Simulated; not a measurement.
**V_F in CaF2 (Fm-3m), charge +1**

Aim: the structure, spin and electronic states of V_F in CaF2 (Fm-3m) with charge +1. The model is a cell of 192 host atoms with 1 F taken out.

Method: plane-wave PAW DFT, PBEsol; relaxation and single points of a defect supercell at fixed charge in a uniform background.

## Step 1: Set-up

The cell holds 191 atoms: 64 Ca and 127 F. Its edges and angles: a = 15.331 Å, b = 15.331 Å, c = 15.331 Å, α = 60.0°, β = 60.0°, γ = 60.0°. It derives from CaF2 (space group Fm-3m). Nearest the centre at fractional (0.312, 0.562, 0.562): Ca126 at 2.35 Å, Ca90 at 2.35 Å, Ca81 at 2.35 Å, Ca79 at 2.35 Å, F32 at 2.71 Å, F29 at 2.71 Å, F20 at 2.71 Å, F77 at 2.71 Å. The cell carries charge +1.

Screening for the image-charge correction: ε∞ = 2.32, ε0 = 8.08, computed on the host (DFPT, PBEsol).

The cell's shortest repeat is 15.3 Å.

## Step 2: Geometry, PBEsol

Random displacements of about 0.04 Å break the site symmetry at the start, so that the relaxation can reach a distorted minimum if there is one. Forces are taken at the zone centre alone. The cell holds 1 electron fewer than the neutral one, with a uniform background that keeps it neutral on the whole.

The input, qp1.relax/input.yaml:

```yaml
crystal:
  lattice:
    - [0.0, 2.71015139, 2.71015139]
    - [2.71015139, 0.0, 2.71015139]
    - [2.71015139, 2.71015139, 0.0]
  atoms:
    - { symbol: Ca, position: [0.0, 0.0, 0.0] }
    - { symbol: F, position: [0.75, 0.75, 0.75] }
    - { symbol: F, position: [0.25, 0.25, 0.25] }
  supercell: [4, 4, 4]
  defects: [{ vacancy: 80 }]
total_charge: 1
basis:
  ecutwfc: 420
  xc_grid: 2
hamiltonian:
  xc: pbesol
  pseudopotentials: { kind: paw, paw: { folder: soft_1 }, xc_functional: pbe }
kpoints:
  mp_grid: { grid: [1, 1, 1] }
scf:
  occupations: { method: fixed }
  max_iter: 80
output:
  forces: true
  charged_corrections:
    epsilon: 2.32
    static_epsilon: 8.08
    defect_position: [0.3125, 0.5625, 0.5625]
relax:
  f_tol: 0.02
  max_steps: 60
  random_displacement: { amplitude: 0.04, seed: 8647 }
checkpoint:
  write: "../qp1.relax.run"
  compress: false
  write_wavefunctions: true
  write_every: 100000
```

Started as:

```console
$ dft run input.yaml --threads 32 --pin off --max-ram 84787MiB --backend cuda --events-out ev --progress --plain --runs-dir out --max-vram 78GiB
```

Numbers of over 12 decimals in the logs are rounded to 6 here.

The log of the run:

```text
[... repeated set-up lines and file paths are left out, and long positions are rounded to six places ...]
Engine: dft, aarch64-unknown-linux-gnu
Pseudopotentials: kind: paw
Pseudopotential: Ca, paw, valence charge 10, recommended cutoff 420 eV (normal), soft_1/Ca.paw
Pseudopotential: F, paw, valence charge 7, recommended cutoff 420 eV (normal), soft_1/F.paw
Functional definition: PBEsol
  exchange = pbesol_x
  correlation = pbesol_c
[...]
Crystal: 191 atoms, lattice volume = 2547.948 Å³
Basis set: ecut = 420 eV, 49805 PW (Γ), exchange–correlation on 216×216×216 points (8 copies of the dense FFT grid, shifted against one another)
Bands: 955, of which v1, the nominal top of the filled ones, is band 764 counted from 1 (763 counted from 0)
Symmetry: 1 space group operations
k-points: 1
Non-local potential: Ca, projectors of the file, l = 0: 3, l = 1: 2, l = 2: 2
Non-local potential: F, projectors of the file, l = 0: 2, l = 1: 2, l = 2: 1
PAW form: soft (Blöchl's): semilocal exchange-correlation on the pseudo side does not see the compensation charge
PAW frozen core: Ca, regenerated for the run's functional, and the local potential with it (the file was generated under x = pbe(κ = 0.804, μ = 0.219515), c = pbe(β = 0.066725))
PAW frozen core: F, regenerated for the run's functional, and the local potential with it (the file was generated under x = pbe(κ = 0.804, μ = 0.219515), c = pbe(β = 0.066725))
PAW one-centre angular grid: Ca, 110 points (default); XC on 64 Gauss nodes
PAW one-centre angular grid: F, 110 points (default); XC on 64 Gauss nodes
Initial density: superposition of atomic densities (chi_scale 0.1, normalization cell, long waves kept (reshape's long-wave potential 0.36 eV rms))
Initial wavefunctions: pseudopotential atomic-orbital guess
[...]
Functional: x = pbesol(κ = 0.804, μ = 0.123457), c = pbesol(β = 0.046)
SCF iter   1: F=—  HF=-217068.722923 eV  |Δ(HF+E_count)|=         —  Δρ=1.73e-1  dr2=7.24e2  Hψ=2896
preconditioner: auto → Resta (q_TF=auto, 2.505 Å⁻¹)  ε∞=3.8  [insulator: Δε(μ)=1.124 eV  Ē_g=16.347 eV  n_scr=644 (ndim 8)  ℏωp=27.5 eV  f_vac=0.000  ε∞_Penn≈3.8]
SCF iter   2: F=—  HF=-216883.080632 eV  |Δ(HF+E_count)|=    1.86e2  Δρ=6.65e-2  dr2=7.94e1  Hψ=2181
[...]
SCF iter  10: F=-216860.166247 eV  HF=-216860.166243 eV  |Δ(HF+E_count)|=   2.95e-5  Δρ=9.09e-6  dr2=2.19e-6  Hψ=3143
SCF 1 converged in 10 iterations: F = -216860.166247 eV  dr2 = 2.19e-6
  greatest PAW one-centre occupation: 0.995 electrons in one spin orbital (limit 2), on the Ca atom at site 12 (counted from 0), in its partial waves of l = 0
relax step   1: F+E_penalty+E_count = -216860.16624743 eV  Δ(F+E_penalty+E_count) = +0.000e0 eV  max|allowed force component| = 1.588e0 eV/Å  Δτ_max = 0.0000 Å  (10 SCF iters, dr2 threshold 1.00e-5 eV, accepted)
[... the SCF cycles and remarks between the steps are left out from here to the last step ...]
relax step   2: F+E_penalty+E_count = -216862.30539543 eV  Δ(F+E_penalty+E_count) = -2.139e0 eV  max|allowed force component| = 4.384e-1 eV/Å  Δτ_max = 0.1948 Å  (7 SCF iters, dr2 threshold 1.00e-4 eV, accepted)
relax step   3: F+E_penalty+E_count = -216862.75299068 eV  Δ(F+E_penalty+E_count) = -4.476e-1 eV  max|allowed force component| = 6.907e-2 eV/Å  Δτ_max = 0.1249 Å  (6 SCF iters, dr2 threshold 1.20e-5 eV, accepted)
[...]
SCF iter   1: F=—  HF=-216862.755522 eV  |Δ(HF+E_count)|=         —  Δρ=8.79e-4  dr2=7.84e-3  Hψ=2164
[...]
SCF iter   2: F=—  HF=-216862.753943 eV  |Δ(HF+E_count)|=   1.58e-3  Δρ=4.23e-4  dr2=1.68e-3  Hψ=1645
SCF iter   3: F=—  HF=-216862.757792 eV  |Δ(HF+E_count)|=   3.85e-3  Δρ=7.41e-5  dr2=9.41e-5  Hψ=1423
SCF iter   4: F=—  HF=-216862.759116 eV  |Δ(HF+E_count)|=   1.32e-3  Δρ=4.17e-5  dr2=3.04e-5  Hψ=1533
SCF iter   5: F=—  HF=-216862.759112 eV  |Δ(HF+E_count)|=   3.66e-6  Δρ=9.25e-6  dr2=2.43e-6  Hψ=1469
SCF iter   6: F=—  HF=-216862.759114 eV  |Δ(HF+E_count)|=   1.72e-6  Δρ=3.13e-6  dr2=2.54e-7  Hψ=1521
SCF iter   7: F=—  HF=-216862.759114 eV  |Δ(HF+E_count)|=   3.46e-7  Δρ=2.68e-6  dr2=1.11e-7  Hψ=2629
SCF iter   8: F=-216862.759114 eV  HF=-216862.759114 eV  |Δ(HF+E_count)|=   1.68e-8  Δρ=6.26e-7  dr2=8.20e-9  Hψ=2250
SCF 4 converged in 8 iterations: F = -216862.759114 eV  dr2 = 8.20e-9
[...]
relax step   4: F+E_penalty+E_count = -216862.75911415 eV  Δ(F+E_penalty+E_count) = -6.123e-3 eV  max|allowed force component| = 6.468e-3 eV/Å  Δτ_max = 0.0261 Å  (8 SCF iters, accepted)
[...]
NSCF: frozen V_eff on 1 k-points
the search or the solves at the SCF's close seem to have found levels that the self-consistency loop had missed (the run counts 29). By its estimate they hold under 1e-12 electrons; where the run keeps them, the occupations were computed again with them
SCF converged after 8 iterations
Free energy (F): -216862.759114 eV
Harris-Foulkes:  -216862.759114 eV  (|F-HF|=1.68e-8)
Internal energy: -216862.759114 eV  (E = F + TS)
E sigma→0 (E₀):  -216862.759114 eV
Fermi energy:    3.412949 eV
--- Per-component energies (eV) ---
  E_band       = -11668.870807
  E_kinetic    = 41447.781705
  E_local      = -113948.491137  (includes V_loc(G=0)·N_el)
  E_nonlocal   = 16931.586195
  E_hartree    = 40221.523546
  E_xc         = -17842.127849
  E_vxc        = -22685.635400  (∫ρ·V_xc dr)
  E_paw        = -79151.824430  (= ΣΔE_a)
  E_vpaw       = -13857.251882  (= ΣTr[D̂ρ^β])
  E_aug_tail   = 0.088388  (compensation charges beyond the density's cutoff)
  E_ewald      = -104534.288596
  E_core_change = 12.993064  (= ΣΔE_core)
  E_smearing   = -0.000000  (= −TS)
  E_closure    = 0.000000  (closes the sum)
  E_deformation_potential = 15.392394  (in the stress; not in F)
  Σ components = -216862.759114   (vs F -216862.759114, Δ=0.00e0)
--- Forces (eV/Å), atoms counted from 1 ---
  atom   1  Ca    -0.00100084     0.00116468     0.00132667
  atom   2  F     -0.00035337    -0.00026724    -0.00024864
  [... 4 atoms left out ...]
  [... 185 more lines of this table ...]
  max |Σ_I F_I| component: 2.66e-5 eV/Å
--- Charged-cell corrections in eV (Makov–Payne, q = +1.000 e, ε = 8.080) ---
  F (periodic)     = -216862.759114  (uncorrected; the corrections below are reported, never added to it)
  E_corr1          = +0.188431  (monopole, q²α_M/2εL)
  F Makov-Payne    = -216862.570683  (F + E_corr1; no measured alignment; for a localised charge, not one spread in a band: unchecked)
  no potential alignment in this run, which stands beside a crystal: run the host's input off dft write-host-input, and read the two finished runs by dft place-levels (neither reads a slab, a wire or a sheet, whose cell leaves a vacuum)
--- Band table (eV) ---
  k-point 0: bands = ["-32.3665", "-32.3614", "-32.3612", "-32.3611", "-32.3530", "-32.3529", "-32.3507", "-32.3507", "-32.3506", [... rest cut ...]
--- Relaxed structure (4 steps of the walk, 4 accepted, 0 SCFs on fresh bases) ---
  F+E_penalty+E_count = -216862.75911415 eV   max|allowed force component| = 6.468e-3 eV/Å
  atoms:
    - { symbol: Ca, position: [0.000388, -1.5853779664409042e-5, -0.000153] }
    - { symbol: F, position: [0.187363, 0.187744, 0.187611] }
    [... 4 atoms left out ...]
  [... 185 more lines of this table ...]
```

Elapsed: 5.9 s, on 1 × NVIDIA GB200 with 32 threads of Arm Neoverse V2, shared host; peak memory 2.4 GiB.

Relaxation path:

| step | energy less that of the first step (eV) | largest force component (eV/Å) |
| --- | --- | --- |
| 1 | 0.0000 | 1.5883 |
| 2 | -2.1391 | 0.4384 |
| 3 | -2.5867 | 0.0691 |
| 4 | -2.5929 | 0.0065 |

The atoms that moved most (Å, from the sites as typed, ahead of the random displacement):

| atom | dx | dy | dz | length |
| --- | --- | --- | --- | --- |
| F65 | 0.254 | 0.000 | 0.001 | 0.254 |
| F68 | 0.001 | -0.253 | 0.001 | 0.253 |
| F32 | -0.253 | 0.000 | 0.000 | 0.253 |
| F20 | 0.000 | 0.000 | 0.253 | 0.253 |
| F29 | 0.000 | 0.253 | 0.000 | 0.253 |
| F77 | 0.000 | 0.000 | -0.253 | 0.253 |
| Ca90 | 0.100 | -0.101 | 0.101 | 0.174 |
| Ca126 | -0.100 | 0.100 | 0.101 | 0.174 |

The largest force component ends at 0.0065 eV/Å, within the tolerance of 0.02 eV/Å. The energy fell by 2.59 eV, counted from the randomly displaced start.

Neighbours of the ideal centre at the end:

| atom | distance (Å) |
| --- | --- |
| F65 | 2.455 |
| F20 | 2.456 |
| F68 | 2.457 |
| F29 | 2.458 |
| F32 | 2.458 |
| F77 | 2.458 |
| Ca79 | 2.520 |
| Ca126 | 2.521 |
| Ca81 | 2.521 |
| Ca90 | 2.523 |

## Step 3: Single point

The input, qp1.gamma/input.yaml:

```yaml
crystal:
  checkpoint: "../qp1.relax.run"
  host: checkpoint
total_charge: 1
basis:
  ecutwfc: 420
  xc_grid: 2
hamiltonian:
  xc: pbesol
  pseudopotentials: { kind: paw, paw: { folder: soft_1 }, xc_functional: pbe }
kpoints:
  mp_grid: { grid: [1, 1, 1] }
scf:
  occupations: { method: fixed }
  max_iter: 80
output:
  forces: true
  charged_corrections:
    epsilon: 2.32
    static_epsilon: 8.08
    defect_position: [0.3125, 0.5625, 0.5625]
  eigenvalues: true
checkpoint:
  read: "../qp1.relax.run"
  write: "../qp1.gamma.run"
  compress: false
  write_wavefunctions: false
  write_every: 100000
```

The log of the run:

```text
[...]
crystal.checkpoint: the structure is that of <dir>, a `relax` run, at its step 4: its result, under pbesol at a charge of 1 e; 191 atoms read, 0 with a starting moment; crystal.structure_sha256 for this input is
[...]
device memory: the entry about to start is reckoned to put 7.8 GiB on a device that reports 166.6 GiB free (of which the cap on the GPU budget leaves the run 78.0 GiB)
GPU FFT provider: cuFFT
GPU libraries: cuBLAS 13.8.1, cuFFT 12.4.0, cuSOLVER 12.3.2
GPU matrix products: emulated (plane waves: as basis.precision tells), large ones in fixed point in workspaces of 1.00 GiB
Crystal: 191 atoms, lattice volume = 2547.948 Å³
Basis set: ecut = 420 eV, 49805 PW (Γ), exchange–correlation on 216×216×216 points (8 copies of the dense FFT grid, shifted against one another)
Bands: 955, of which v1, the nominal top of the filled ones, is band 764 counted from 1 (763 counted from 0)
[... 1 set-up line as in the run before ...]
[...]
k-points: 1
[...]
Stability of the state it starts from, as read at its close in the unpolarized treatment: not read negative (Ritz values of 1 − χ₀K, real part plus size of imaginary part, from 1.0 to 1.1, by its mixing steps under no symmetry)
[...]
GPU buffer pool allocated for 1259712 grid points (all kernels)
GPU transforms: local potential and band sums: pruned to the plane-wave sphere, on 108×108×108
[...]
SCF iter   1: F=—  HF=-216862.759114 eV  |Δ(HF+E_count)|=         —  Δρ=6.26e-7  dr2=8.23e-9  Hψ=2317
[...]
SCF iter   2: F=-216862.759114 eV  HF=-216862.759114 eV  |Δ(HF+E_count)|=   9.87e-9  Δρ=3.15e-7  dr2=3.03e-9  Hψ=1712
SCF 1 converged in 2 iterations: F = -216862.759114 eV  dr2 = 3.03e-9
[...]
SCF converged after 2 iterations
Free energy (F): -216862.759114 eV
[...]
Internal energy: -216862.759114 eV  (E = F + TS)
E sigma→0 (E₀):  -216862.759114 eV
Fermi energy:    3.412948 eV
[...]
--- Forces (eV/Å), atoms counted from 1 ---
  atom   1  Ca    -0.00100015     0.00116532     0.00132589
  atom   2  F     -0.00035344    -0.00026722    -0.00024846
  [... 4 atoms left out ...]
  [... 185 more lines of this table ...]
  max |Σ_I F_I| component: 1.45e-5 eV/Å
--- Charged-cell corrections in eV (Makov–Payne, q = +1.000 e, ε = 2.320 of the electrons, 8.080 with the ions) ---
[...]
E_corr1          = +0.656261  (monopole, q²α_M/2εL)
  F Makov-Payne    = n/a  (the rows are of the electrons' constant alone; dft place-levels tells what screens the charge)
[...]
--- Band table (eV) ---
[...]
```

Wall time 1.9 s (1 × NVIDIA GB200 with 32 threads); peak memory 1.8 GiB; 4.9 s of CPU time.

## Step 4: Single point

The energy is taken again at one point at (¼, ¼, ¼), on the same structure. This run also reports how far each state near the gap is spread.

The sampling is now one point at (¼, ¼, ¼).

qp1.quarter/input.yaml, as its differences from qp1.gamma/input.yaml of step 3:

```diff
@@ -11,3 +11,3 @@
 kpoints:
-  mp_grid: { grid: [1, 1, 1] }
+  mp_grid: { grid: [1, 1, 1], shift: [0.25, 0.25, 0.25] }
 scf:
@@ -22,5 +22,6 @@
   eigenvalues: true
+  eigenstates: { localisation: true }
 checkpoint:
   read: "../qp1.relax.run"
-  write: "../qp1.gamma.run"
+  write: "../qp1.quarter.run"
   compress: false
```

The log of the run:

```text
[...]
GPU FFT provider: cuFFT
GPU libraries: cuBLAS 13.8.1, cuFFT 12.4.0, cuSOLVER 12.3.2
[...]
Crystal: 191 atoms, lattice volume = 2547.948 Å³
Basis set: ecut = 420 eV, 49805 PW (Γ), exchange–correlation on 216×216×216 points (8 copies of the dense FFT grid, shifted against one another)
Bands: 955, of which v1, the nominal top of the filled ones, is band 764 counted from 1 (763 counted from 0)
[... 1 set-up line as in the run before ...]
[...]
k-points: 1
[...]
GPU buffer pool allocated for 1259712 grid points (all kernels)
[...]
iter 1 solved again at ethr=2.62e-8 eV; its pass at ethr=3.10e-3 eV (dr2=4.00e-4 eV) is discarded
[...]
SCF iter   3: F=-216862.765187 eV  HF=-216862.765187 eV  |Δ(HF+E_count)|=   3.48e-7  Δρ=3.00e-6  dr2=4.91e-8  Hψ=7116
SCF 1 converged in 3 iterations: F = -216862.765187 eV  dr2 = 4.91e-8
[...]
SCF converged after 3 iterations
Free energy (F): -216862.765187 eV
[...]
Internal energy: -216862.765187 eV  (E = F + TS)
E sigma→0 (E₀):  -216862.765187 eV
Fermi energy:    3.383758 eV
[...]
--- Forces (eV/Å), atoms counted from 1 ---
  atom   1  Ca    -0.00100213     0.00116477     0.00132499
  atom   2  F     -0.00034052    -0.00026127    -0.00024257
  [... 4 atoms left out ...]
  [... 185 more lines of this table ...]
  max |Σ_I F_I| component: 3.33e-5 eV/Å
[...]
E_corr1          = +0.656261  (monopole, q²α_M/2εL)
[...]
--- Band table (eV) ---
[...]
```

Run time: 4.8 s. Hardware: 1 × NVIDIA GB200 with 32 threads; peak memory 2.6 GiB.

Reading the cycles: dr2 is the Hartree energy of the density residual (eV), the measure of convergence; HF is the Harris–Foulkes estimate of the energy, which meets the free energy F at convergence.

Under PBEsol at one point at (¼, ¼, ¼) the largest force component on this structure is 0.01 eV/Å.

States next to the filling edge at the first k-point, on the run's own zero (eigenstates.tsv). The participation number counts the atoms that a state is spread over, of 191; bands count from 0.

| spin | band | energy (eV) | occupation | participation | largest share on | share |
| --- | --- | --- | --- | --- | --- | --- |
| both | 758 | 3.304 | 2.00 | 95.8 | F154 | 0.02 |
| both | 759 | 3.304 | 2.00 | 97.4 | F181 | 0.02 |
| both | 760 | 3.305 | 2.00 | 92.6 | F133 | 0.02 |
| both | 761 | 3.384 | 2.00 | 113.1 | F91 | 0.01 |
| both | 762 | 3.384 | 2.00 | 113.4 | F91 | 0.01 |
| both | 763 | 3.384 | 2.00 | 109.8 | F130 | 0.02 |
| both | 764 | 10.496 | 0.00 | 37.1 | F32 | 0.06 |
| both | 765 | 11.040 | 0.00 | 70.7 | F20 | 0.03 |
| both | 766 | 11.522 | 0.00 | 154.8 | Ca70 | 0.01 |
| both | 767 | 11.535 | 0.00 | 133.6 | Ca129 | 0.02 |
| both | 768 | 11.535 | 0.00 | 133.7 | Ca135 | 0.02 |

Under PBEsol at one point at (¼, ¼, ¼), the highest filled state is spread over 110 of 191 atoms, and the lowest empty one, 7.11 eV above it, is spread over 37 of 191 atoms.

## Step 5: Single point on the relaxed structure

Defect states can disperse in a cell of this size, so the energy is taken again at a 2×2×2 shifted mesh, on the relaxed structure.

The sampling is now a 2×2×2 shifted mesh.

qp1.mesh/input.yaml, as its differences from qp1.quarter/input.yaml of step 4:

```diff
@@ -11,3 +11,3 @@
 kpoints:
-  mp_grid: { grid: [1, 1, 1], shift: [0.25, 0.25, 0.25] }
+  mp_grid: { grid: [2, 2, 2], shift: [0.5, 0.5, 0.5] }
 scf:
@@ -22,6 +22,5 @@
   eigenvalues: true
-  eigenstates: { localisation: true }
 checkpoint:
   read: "../qp1.relax.run"
-  write: "../qp1.quarter.run"
+  write: "../qp1.mesh.run"
   compress: false
```

The log of the run:

```text
[...]
GPU FFT provider: cuFFT
GPU libraries: cuBLAS 13.8.1, cuFFT 12.4.0, cuSOLVER 12.3.2
[...]
Crystal: 191 atoms, lattice volume = 2547.948 Å³
Basis set: ecut = 420 eV, 49805 PW (Γ), exchange–correlation on 216×216×216 points (8 copies of the dense FFT grid, shifted against one another)
Bands: 955, of which v1, the nominal top of the filled ones, is band 764 counted from 1 (763 counted from 0)
[... 1 set-up line as in the run before ...]
[...]
k-points: 4 of 8 (time reversal used)
[...]
GPU buffer pool allocated for 1259712 grid points (all kernels)
[...]
SCF iter   3: F=-216862.761330 eV  HF=-216862.761329 eV  |Δ(HF+E_count)|=   2.78e-7  Δρ=2.98e-6  dr2=5.90e-8  Hψ=26888
SCF 1 converged in 3 iterations: F = -216862.761330 eV  dr2 = 5.90e-8
[...]
SCF converged after 3 iterations
Free energy (F): -216862.761330 eV
[...]
Internal energy: -216862.761330 eV  (E = F + TS)
E sigma→0 (E₀):  -216862.761330 eV
Fermi energy:    3.383704 eV
[...]
--- Forces (eV/Å), atoms counted from 1 ---
  atom   1  Ca    -0.00100251     0.00116675     0.00132718
  atom   2  F     -0.00035076    -0.00026673    -0.00024810
  [... 4 atoms left out ...]
  [... 185 more lines of this table ...]
  max |Σ_I F_I| component: 2.76e-5 eV/Å
[...]
E_corr1          = +0.656261  (monopole, q²α_M/2εL)
[...]
--- Band table (eV) ---
[...]
```

It took 6.1 s on 1 × NVIDIA GB200 with 32 threads; peak memory 2.2 GiB; 21 s of CPU time.

Under PBEsol at a 2×2×2 shifted mesh the largest force component on this structure is 0.01 eV/Å. Filled and empty levels lie 7.11 eV apart.

From the caveats of place-levels on the PBEsol run of this state at a 2×2×2 shifted mesh, each cut to its opening words:

- charge +1: how wide its charge is, is not read beside other atoms or cores, and a band state would take no correction

## Step 6: Results

| Item | Value |
| --- | --- |
| charge | +1 |
| total moment | none, the run has no spin polarisation |
| energy gained in the first finished relaxation of this state as set up | 2.59 eV, from the randomly displaced start |
| largest displacement from the ideal sites | 0.25 Å |
| atoms nearest to the centre | F 2.45, F 2.46, F 2.46, F 2.46, F 2.46, F 2.46 Å |
| correction by place-levels, image charge and alignment (PBEsol) | 0.13 eV |
| highest filled state at the first k-point | spread over 110 of 191 atoms |
| lowest empty state at the first k-point | 7.11 eV above it, spread over 37 of 191 atoms |

In words: At charge +1 the cell relaxes by 2.59 eV from its start (a figure that depends in part on that start) in its first finished relaxation; after the last one (PBEsol) atoms stand up to 0.25 Å from the ideal sites; at the first k-point the highest filled state is spread over 110 of 191 atoms and the lowest empty one lies 7.11 eV above it. place-levels (PBEsol) holds charge +1 at 0 μB, and puts (+1/0) at 6.03 eV above the valence top, with a gap of 7.25 eV. The energy fell by 2.593 eV from the randomly displaced start; against the sites as typed, F65 ends farthest off, by 0.25 Å. Keep in mind: PBEsol makes the gap too small and tends to spread out bound carriers.

[Logs are printed without paths, hosts, clocks, repeated set-up lines and the standing remarks that a program may print on its own settings, such as how far it seeks lower states.]

[Hosts, paths, dates, database ids (printed as entryN), source tags and the programs' standing remarks are cut or masked in the printed files.]

[A defect's name tells the site on which it was built; relaxed atoms can leave that site.]

[For some hosts the program warned that the k-mesh of the response run may be too coarse for force constants and the static dielectric constant; such warnings are not shown here.]
